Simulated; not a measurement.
# VSe2 (P-3m1): Migdal–Eliashberg transition temperature

Wanted: λ, ω_log and Tc of VSe2 (P-3m1). The cell shown first is a relaxed one, from steps not shown here.

Calculated with an electronic-structure code; DFT PBEsol, scalar-relativistic, plane waves, PAW.

### 1. The cell after earlier relaxation steps

Symmetry: P-3m1, No. 164, trigonal system. Conventional cell: a = 3.274 Å, b = 3.274 Å, c = 6.150 Å, α = 90.00°, β = 90.00°, γ = 120.00°. Nearest to V lie 6 Se at 2.46 Å. Nearest to Se lie 3 V at 2.46 Å. Farther neighbours and most contacts between anions are not listed.

### 2. Electron–phonon run: q 3×3×1, k 9×9×4, scattering 12×12×8

The run that gives the couplings also evaluates McMillan's and Allen and Dynes's formulas and, where asked, the Eliashberg equations, over a range of μ*.

Input file input.yaml:

```yaml
crystal:
  lattice:
    - [3.2743718804, 0.0, 0.0]
    - [-1.6371859402, 2.8356892299, 0.0]
    - [0.0, 0.0, 6.1500896803]
  atoms:
    - { symbol: V, position: [0.0, 0.0, 0.0] }
    - { symbol: Se, position: [0.3333333333, 0.6666666667, 0.2553785377] }
    - { symbol: Se, position: [0.6666666667, 0.3333333333, 0.7446214623] }
kpoints:
  mp_grid: { grid: [9, 9, 4] }
hamiltonian:
  xc: pbesol
scf:
  occupations: { method: methfessel_paxton, width: 0.2 }
output:
  eigenvalues: true
phonons:
  method: dfpt
  qmesh: [3, 3, 1]
  temperatures: { t_max: 1000, t_step: 50 }
  qpath:
    path:
      - [[0.0, 0.0, 0.0], [0.5, 0.0, 0.0], [0.33333333, 0.33333333, 0.0], [0.0, 0.0, 0.0], [0.0, 0.0, 0.5], [0.5, 0.0, 0.5], [0.33333333, 0.33333333, 0.5], [0.0, 0.0, 0.5]]
      - [[0.5, 0.0, 0.5], [0.5, 0.0, 0.0]]
      - [[0.33333333, 0.33333333, 0.5], [0.33333333, 0.33333333, 0.0]]
    npoints: 10
  electrical_resistivity:
    mesh: [12, 12, 8]
    temperatures: [20.0, 50.0, 77.0, 100.0, 150.0, 200.0, 300.0, 400.0, 600.0, 800.0]
  superconductivity: { mesh: [12, 12, 8] }
```

Command:

```sh
$ dft run input.yaml --threads 4 --pin off --max-ram 10240MiB --backend cpu --events-out ev --progress --plain --runs-dir out
```

Numbers of over 12 decimals in the logs are rounded to 6 here.

Output:

```text
Engine: dft, aarch64-unknown-linux-gnu
Pseudopotentials: kind: paw
Pseudopotential: V, paw, valence charge 13, recommended cutoff 420 eV (normal), V.paw
Pseudopotential: Se, paw, valence charge 16, recommended cutoff 420 eV (normal), Se.paw
Functional definition: PBEsol
  exchange = pbesol_x
  correlation = pbesol_c
Crystal: 3 atoms, lattice volume = 57.104 Å³
Basis set: ecut = 420 eV, 1149 PW (Γ), exchange–correlation on 48×48×90 points (8 copies of the dense FFT grid, shifted against one another)
Bands: 27, of which v1, the nominal top of the filled ones, is band 23 counted from 1 (22 counted from 0)
Symmetry: 12 space group operations
k-points: 43 of 324
Non-local potential: V, projectors of the file, l = 0: 3, l = 1: 2, l = 2: 3, l = 3: 1
Non-local potential: Se, projectors of the file, l = 0: 2, l = 1: 2, l = 2: 3, l = 3: 1
PAW form: soft (Blöchl's): semilocal exchange-correlation on the pseudo side does not see the compensation charge
PAW frozen core: V, regenerated for the run's functional, and the local potential with it (the file was generated under x = pbe(κ = 0.804, μ = 0.219515), c = pbe(β = 0.066725))
PAW frozen core: Se, regenerated for the run's functional, and the local potential with it (the file was generated under x = pbe(κ = 0.804, μ = 0.219515), c = pbe(β = 0.066725))
PAW one-centre angular grid: V, 590 points (default); XC on 64 Gauss nodes
PAW one-centre angular grid: Se, 590 points (default); XC on 64 Gauss nodes
Initial density: superposition of atomic densities (neutral atoms: chi_scale 0, normalization atom), corrected by the library's trained network
Initial wavefunctions: pseudopotential atomic-orbital guess
Functional: x = pbesol(κ = 0.804, μ = 0.123457), c = pbesol(β = 0.046)
SCF iter   1: F=—  HF=-13735.883286 eV  |F-HF|=—  |Δ(HF+E_count)|=         —  Δρ=6.71e-3  dr2=2.63e-2  ethr=1.77e-3  ⟨swp⟩=4.5  Hψ=4024  notcnv=0
preconditioner: auto → LDOS  [metal: Δε(μ)=0.097 eV  Ē_g=7.227 eV  σ=0.200 eV  W_gap=0.40  n_scr=22 (ndim 8)  ℏωp=20.3 eV  f_vac=0.028  D(μ)=2.49/eV (n_scr^D=22)  β→1.0]
SCF iter   2: F=—  HF=-13735.881332 eV  |F-HF|=—  |Δ(HF+E_count)|=   1.95e-3  S|Δr|=    0.00e0  Δρ=4.02e-3  dr2=8.82e-3  ethr=5.84e-5  ⟨swp⟩=2.0  Hψ=2365  notcnv=0
SCF iter   3: F=—  HF=-13735.879820 eV  |F-HF|=—  |Δ(HF+E_count)|=   1.51e-3  S|Δr|=    0.00e0  Δρ=4.53e-4  dr2=1.13e-4  ethr=1.96e-5  ⟨swp⟩=2.9  Hψ=2211  notcnv=0
SCF iter   4: F=—  HF=-13735.879794 eV  |F-HF|=—  |Δ(HF+E_count)|=   2.69e-5  S|Δr|=    0.00e0  Δρ=1.37e-4  dr2=1.82e-5  ethr=2.51e-7  ⟨swp⟩=2.0  Hψ=2137  notcnv=0
SCF iter   5: F=—  HF=-13735.879792 eV  |F-HF|=—  |Δ(HF+E_count)|=   1.08e-6  S|Δr|=    0.00e0  Δρ=2.65e-5  dr2=1.67e-7  ethr=4.05e-8  ⟨swp⟩=2.0  Hψ=1461  notcnv=0
SCF iter   6: F=—  HF=-13735.879794 eV  |F-HF|=—  |Δ(HF+E_count)|=   1.22e-6  S|Δr|=    0.00e0  Δρ=1.06e-5  dr2=3.83e-8  ethr=3.71e-10  ⟨swp⟩=2.0  Hψ=2092  notcnv=0
SCF iter   7: F=—  HF=-13735.879794 eV  |F-HF|=—  |Δ(HF+E_count)|=   1.25e-8  S|Δr|=    0.00e0  Δρ=1.71e-6  dr2=6.97e-10  ethr=8.52e-11  ⟨swp⟩=3.0  Hψ=2082  notcnv=0
SCF iter   8: F=—  HF=-13735.879794 eV  |F-HF|=—  |Δ(HF+E_count)|=  3.22e-10  S|Δr|=    0.00e0  Δρ=3.74e-7  dr2=7.22e-11  ethr=1.55e-12  ⟨swp⟩=3.0  Hψ=2208  notcnv=0
SCF iter   9: F=—  HF=-13735.879794 eV  |F-HF|=—  |Δ(HF+E_count)|=  2.55e-11  S|Δr|=    0.00e0  Δρ=1.01e-7  dr2=1.06e-11  ethr=1.00e-12  ⟨swp⟩=5.6  Hψ=5175  notcnv=0
SCF iter  10: F=-13735.879794 eV  HF=-13735.879794 eV  |F-HF|=0.00e0  |Δ(HF+E_count)|=    0.00e0  S|Δr|=    0.00e0  Δρ=4.37e-8  dr2=1.72e-12  ethr=1.00e-12  ⟨swp⟩=4.7  Hψ=4288  notcnv=0
SCF 1 converged in 10 iterations: F = -13735.879794 eV  dr2 = 1.72e-12
  greatest PAW one-centre occupation: 1.000 electrons in one spin orbital (limit 2), on the Se atom at site 2 (counted from 0), in its partial waves of l = 2
phonons: the bands overlap, so this run is a metal and interpolates without the dipole-dipole term. If the crystal is really an insulator or semiconductor, its LO-TO splitting is missing
NSCF: frozen V_eff on 43 k-points
NSCF: frozen V_eff on 95 k-points
DFPT response loops at q = (0, 0, 0) (fractional): preconditioner auto → Kerker (q_TF=auto, 2.622 Å⁻¹) (partly filled bands, converged f_vac=0.025); β = 1.00, the filter's whole step (`scf.mixing.beta` (0.50) is not read by the response loops under this deck's `scf.mixing.preconditioner`; to damp them name `kerker` or `kerker_dos`, under which they read `scf.mixing.beta`, and type it under 1.00, their step now; both keys bind the ground state too); Broyden in place of MSR1
NSCF: frozen V_eff on 360 k-points
DFPT response loops at q = (0, 0.333333, 0) (fractional): mixed as the last ones told, above
NSCF: frozen V_eff on 342 k-points
DFPT response loops at q = (0.333333, 0.333333, 0) (fractional): mixed as the last ones told, above
SCF iter   1: F=—  HF=-13735.883286 eV  |F-HF|=—  |Δ(HF+E_count)|=         —  Δρ=6.71e-3  dr2=2.63e-2  ethr=1.77e-3  ⟨swp⟩=4.5  Hψ=4024  notcnv=0
SCF iter   2: F=—  HF=-13735.881332 eV  |F-HF|=—  |Δ(HF+E_count)|=   1.95e-3  S|Δr|=    0.00e0  Δρ=4.02e-3  dr2=8.82e-3  ethr=5.84e-5  ⟨swp⟩=2.0  Hψ=2365  notcnv=0
SCF iter   3: F=—  HF=-13735.879820 eV  |F-HF|=—  |Δ(HF+E_count)|=   1.51e-3  S|Δr|=    0.00e0  Δρ=4.53e-4  dr2=1.13e-4  ethr=1.96e-5  ⟨swp⟩=2.9  Hψ=2211  notcnv=0
SCF iter   4: F=—  HF=-13735.879794 eV  |F-HF|=—  |Δ(HF+E_count)|=   2.69e-5  S|Δr|=    0.00e0  Δρ=1.37e-4  dr2=1.82e-5  ethr=2.51e-7  ⟨swp⟩=2.0  Hψ=2137  notcnv=0
SCF iter   5: F=—  HF=-13735.879792 eV  |F-HF|=—  |Δ(HF+E_count)|=   1.08e-6  S|Δr|=    0.00e0  Δρ=2.65e-5  dr2=1.67e-7  ethr=4.05e-8  ⟨swp⟩=2.0  Hψ=1461  notcnv=0
SCF iter   6: F=—  HF=-13735.879794 eV  |F-HF|=—  |Δ(HF+E_count)|=   1.22e-6  S|Δr|=    0.00e0  Δρ=1.06e-5  dr2=3.83e-8  ethr=3.71e-10  ⟨swp⟩=2.0  Hψ=2092  notcnv=0
SCF iter   7: F=—  HF=-13735.879794 eV  |F-HF|=—  |Δ(HF+E_count)|=   1.25e-8  S|Δr|=    0.00e0  Δρ=1.71e-6  dr2=6.97e-10  ethr=8.52e-11  ⟨swp⟩=3.0  Hψ=2082  notcnv=0
SCF iter   8: F=—  HF=-13735.879794 eV  |F-HF|=—  |Δ(HF+E_count)|=  3.22e-10  S|Δr|=    0.00e0  Δρ=3.74e-7  dr2=7.22e-11  ethr=1.55e-12  ⟨swp⟩=3.0  Hψ=2208  notcnv=0
SCF iter   9: F=—  HF=-13735.879794 eV  |F-HF|=—  |Δ(HF+E_count)|=  2.55e-11  S|Δr|=    0.00e0  Δρ=1.01e-7  dr2=1.06e-11  ethr=1.00e-12  ⟨swp⟩=3.0  Hψ=3130  notcnv=0
SCF iter  10: F=-13735.879794 eV  HF=-13735.879794 eV  |F-HF|=1.82e-12  |Δ(HF+E_count)|=    0.00e0  S|Δr|=    0.00e0  Δρ=4.32e-8  dr2=1.75e-12  ethr=1.00e-12  ⟨swp⟩=2.0  Hψ=2257  notcnv=0
SCF 2 converged in 10 iterations: F = -13735.879794 eV  dr2 = 1.75e-12
NSCF: frozen V_eff on 131 k-points
SCF converged after 10 iterations
[...]
400.00      2.1333e2              no      1.6359e2      1.6359e2      3.1282e2        2.5884e2          1.9037e2
    600.00      3.3291e2              no      2.5088e2      2.5088e2      4.9696e2        4.0412e2          2.9690e2
    800.00      4.5827e2              no      3.4019e2      3.4019e2      6.9444e2        5.5863e2          4.0849e2
  mean free path at 20 K (of a tensor a third of its trace): 248 nm by what each carries, 118 by the Fermi surface alone
  Hall coefficient in a weak field at 20 K (a third of the trace): (none: it, or that of a finer mesh, parts from a neighbouring mesh's by over half of the finer one's) (as a tensor it moves by 536.2 % between the two finest meshes); by each state's relaxation time: 4.746e-10 m³/C; by a constant relaxation time: 1.488e-10 m³/C
  mean free path at 50 K (of a tensor a third of its trace): 17.4 nm by what each carries, 12.1 by the Fermi surface alone
  Hall coefficient in a weak field at 50 K (a third of the trace): 2.656e-10 m³/C (as a tensor it moves by 20.9 % between the two finest meshes); by each state's relaxation time: 2.673e-10 m³/C; by a constant relaxation time: 1.486e-10 m³/C
  mean free path at 77 K (of a tensor a third of its trace): 7.44 nm by what each carries, 5.70 by the Fermi surface alone
  Hall coefficient in a weak field at 77 K (a third of the trace): 2.701e-10 m³/C (as a tensor it moves by 25.4 % between the two finest meshes); by each state's relaxation time: 2.467e-10 m³/C; by a constant relaxation time: 1.482e-10 m³/C
  mean free path at 100 K (of a tensor a third of its trace): 4.80 nm by what each carries, 3.83 by the Fermi surface alone
  Hall coefficient in a weak field at 100 K (a third of the trace): 2.662e-10 m³/C (as a tensor it moves by 25.3 % between the two finest meshes); by each state's relaxation time: 2.373e-10 m³/C; by a constant relaxation time: 1.480e-10 m³/C
  mean free path at 150 K (of a tensor a third of its trace): 2.67 nm by what each carries, 2.22 by the Fermi surface alone
  Hall coefficient in a weak field at 150 K (a third of the trace): 2.601e-10 m³/C (as a tensor it moves by 25.1 % between the two finest meshes); by each state's relaxation time: 2.272e-10 m³/C; by a constant relaxation time: 1.478e-10 m³/C
  mean free path at 200 K (of a tensor a third of its trace): 1.85 nm by what each carries, 1.56 by the Fermi surface alone
  Hall coefficient in a weak field at 200 K (a third of the trace): 2.576e-10 m³/C (as a tensor it moves by 25.4 % between the two finest meshes); by each state's relaxation time: 2.234e-10 m³/C; by a constant relaxation time: 1.476e-10 m³/C
  mean free path at 300 K (of a tensor a third of its trace): 1.17 nm by what each carries, 0.984 by the Fermi surface alone
  Hall coefficient in a weak field at 300 K (a third of the trace): 2.578e-10 m³/C (as a tensor it moves by 26.6 % between the two finest meshes); by each state's relaxation time: 2.222e-10 m³/C; by a constant relaxation time: 1.476e-10 m³/C
  mean free path at 400 K (of a tensor a third of its trace): 0.861 nm by what each carries, 0.717 by the Fermi surface alone
  Hall coefficient in a weak field at 400 K (a third of the trace): 2.619e-10 m³/C (as a tensor it moves by 28.3 % between the two finest meshes); by each state's relaxation time: 2.253e-10 m³/C; by a constant relaxation time: 1.480e-10 m³/C
  mean free path at 600 K (of a tensor a third of its trace): 0.572 nm by what each carries, 0.461 by the Fermi surface alone
  Hall coefficient in a weak field at 600 K (a third of the trace): 2.779e-10 m³/C (as a tensor it moves by 31.5 % between the two finest meshes); by each state's relaxation time: 2.383e-10 m³/C; by a constant relaxation time: 1.498e-10 m³/C
  mean free path at 800 K (of a tensor a third of its trace): 0.435 nm by what each carries, 0.336 by the Fermi surface alone
  Hall coefficient in a weak field at 800 K (a third of the trace): 2.999e-10 m³/C (as a tensor it moves by 32.3 % between the two finest meshes); by each state's relaxation time: 2.557e-10 m³/C; by a constant relaxation time: 1.524e-10 m³/C
  the resistivity times a path that all electrons share, by the Fermi surface of the deck's mesh alone (a third of the trace): 1.597e-15 Ω·m²
  not converged in the mesh (λ; λ_tr; the resistivity at 20 K by 579.23 %; the resistivity at 50 K by 258.39 %; the resistivity at 77 K by 206.97 %; the resistivity at 100 K by 185.97 %; the resistivity at 150 K by 165.65 %; the resistivity at 200 K by 157.68 %; the resistivity at 300 K by 149.82 %; the resistivity at 400 K by 143.64 %; the resistivity at 600 K by 137.08 %; the resistivity at 800 K by 133.88 %): betw [...]
  vibrations of 9 cells: unjudged by the run; compare a larger repeat
  the changes of the potential over all sites missed a rigid shift's by 0.00 % (the site terms' by 0.03 %)
  between the force constants' wavevectors the phonons are obtained by Fourier interpolation alone: along a vector of fewer than three repeats the shortest translation of the supercell is 6.150 Å, and under 7.500 Å the phonon self-energy is left out by default: enlarge phonons.supercell (under dfpt, phonons.qmesh)
--- Superconductivity: potentials and phonons of a 3×3×1 supercell ---
           mesh         λ    ħω_log (meV)  μ* declared at (meV)
        12×12×8    1.3401           8.976               14.568
          6×6×4    1.7240           4.844               11.503
  λ by the species' shares of the modes' patterns: V 0.6338, Se 0.7063
  with the Fermi level up to 46.1 meV (the hardest mode) off, states and modes as they are: density of states 1.1884 to 1.2705 /eV of one spin and cell, λ 1.2743 to 1.3712
  transition temperature on the deck's mesh (K), isotropic and anisotropic, restricted to the Fermi surface (FSR) and over the full bandwidth (FBW), and the last with the density of states resolved in a narrower window:
        μ*   McMillan   Allen–Dynes      iso. FSR      iso. FBW    aniso. FSR    aniso. FBW  narrow window
      0.08     11.299        12.871        12.835        12.774        13.779        13.729         13.711
      0.10     10.592        11.915        11.658        11.602        12.676        12.634         12.618
      0.12      9.889        11.005        10.546        10.494        11.639        11.604         11.592
      0.13      9.538        10.564        10.014         9.964        11.145        11.114         11.103
      0.14      9.189        10.133         9.498         9.449        10.667        10.639         10.630
      0.16      8.495         9.293         8.514         8.467         9.759         9.736          9.732
      0.20      7.133         7.702         6.736         6.693         8.128         8.112          8.119
  isotope coefficients −∂ln Tc/∂ln M under μ* = 0.13, the force constants as they are, of the isotropic transitions restricted to the Fermi surface and over the full bandwidth: V 0.298 and 0.297, Se 0.158 and 0.158
  gaps at the Fermi level over the full bandwidth under μ* = 0.1, 3.158 K: 1.224 to 3.297 meV
  gaps at the Fermi level over the full bandwidth under μ* = 0.13, 2.778 K: 0.955 to 2.866 meV
  gaps at the Fermi level over the full bandwidth under μ* = 0.16, 2.434 K: 0.725 to 2.476 meV
  not converged in the mesh (λ, the transition temperature): between neighbouring meshes, the two finest first, λ moves by 28.65 % and the anisotropic transition temperature over the full bandwidth at μ* = 0.13 by 15.17 %; converged means that the two finest part by at most 2.00 % and 5.00 %
  vibrations of 9 cells: unjudged by the run; compare a larger repeat
  the changes of the potential over all sites missed a rigid shift's by 0.00 % (the site terms' by 0.03 %)
  between the force constants' wavevectors the phonons are obtained by Fourier interpolation alone: along a vector of fewer than three repeats the shortest translation of the supercell is 6.150 Å, and under 7.500 Å the phonon self-energy is left out by default: enlarge phonons.supercell (under dfpt, phonons.qmesh)
[key lines of the parts left out:]
Free energy (F): -13735.879794 eV
Fermi energy:    11.475852 eV
```

It took 2 min on 4 threads of Arm Neoverse V2, shared host; peak memory 1 GiB.

This step gave:

```yaml
volume_per_atom: 19.03 Å³
metallic_on_mesh: yes
gap_on_the_k_mesh: 0 eV
zero_point_energy: 0.09545 eV/cell
share_of_imaginary_modes_in_the_plain_interpolation_between_solved_wavevectors: 0
highest_frequency_solved_or_plainly_interpolated: 371.9 cm⁻¹
debye_temperature_second_moment: 345 K
resistivity_at_300_k: 155.2 μΩ cm, mean of the axes
coupling_constant_lambda: 1.34
density_of_states_at_the_fermi_level: 1.257 states/eV a spin and cell
log_mean_phonon_energy_omega_log: 8.976 meV
transport_coupling_constant_lambda_tr: 2.067, 2.067, 1.29 (xx, yy, zz)
drude_plasma_energy: 4.185, 4.185, 2.339 eV (xx, yy, zz)
resistivity_times_mean_free_path: 10.62, 10.62, 26.69 × 10⁻¹⁶ Ω m² (xx, yy, zz)
second_moment_phonon_energy_omega: 14.57 meV
```

Transition temperatures:

```tsv
μ*	McMillan Tc (K)	Allen–Dynes Tc (K)	isotropic Fermi-surface Tc (K)	isotropic full bandwidth Tc (K)	anisotropic Fermi-surface Tc (K)	anisotropic full bandwidth Tc (K)	anisotropic narrow window Tc (K)
0.08	11.3	12.9	12.8	12.8	13.8	13.7	13.7
0.1	10.6	11.9	11.7	11.6	12.7	12.6	12.6
0.12	9.89	11	10.5	10.5	11.6	11.6	11.6
0.13	9.54	10.6	10	9.96	11.1	11.1	11.1
0.14	9.19	10.1	9.5	9.45	10.7	10.6	10.6
0.16	8.5	9.29	8.51	8.47	9.76	9.74	9.73
0.2	7.13	7.7	6.74	6.69	8.13	8.11	8.12
```

(Part 1 of 2 ends here.)

[Logs are printed without paths, hosts, clocks, repeated set-up lines and the standing remarks that a program may print on its own settings, such as how far it seeks lower states.]

[Hosts, paths, dates, database ids (printed as entryN), source tags and the programs' standing remarks are cut or masked in the printed files.]
